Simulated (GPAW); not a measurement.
Planning a run of GPAW 26.7.0 on PtS2 (P-3m1). The input:

```python
import json
import numpy as np
from gpaw.mpi import world
from gpaw.response.g0w0 import G0W0

gw = G0W0('full.gpw',
    filename='gw',
    kpts=[0, 3, 10],
    bands=(12, 16),
    ecut=60,
    nbands=64,
    integrate_gamma='WS',
    ppa=True)
gw.calculate()
res = {mode: {k: v for k, v in r.items() if k != 'sigma_eskwn'}
       for mode, r in gw.all_results.items()}

if world.rank == 0:
    with open('result.json', 'w') as f:
        json.dump(res, f, default=lambda x: x.tolist())
```

```sh
mpirun -n 4 gpaw python run.py
```

The stored states that it reads are on a 6×6×4 mesh. Symmetry: P-3m1, No. 164, trigonal system. Conventional cell: a = 3.549 Å, b = 3.549 Å, c = 5.597 Å, α = 90.00°, β = 90.00°, γ = 120.00°. Nearest to Pt lie 6 S at 2.39 Å. Nearest to S lie 3 Pt at 2.39 Å. Farther neighbours and most contacts between anions are not listed.

Q: How long will it take on 4 MPI ranks of Arm Neoverse V1, shared host, and how much memory?

It took 91 s; on shared hardware allow 46 s to 3 min. Peak host memory was 1.4 GiB.

The screening grows as filled bands × empty bands × pairs of k points, times the square of the screening basis for the matrix.

[Paths, hosts, dates, memory and timing lines, banners, echoed tables and standing remarks are left out of the program output.]

[Logs are printed without paths, hosts, clocks, repeated set-up lines and the standing remarks that a program may print on its own settings, such as how far it seeks lower states.]

[Runs of the session that timed out or met a known fault of the program may be left out.]

[Hosts, paths, dates, database ids (printed as entryN), source tags and the programs' standing remarks are cut or masked in the printed files.]
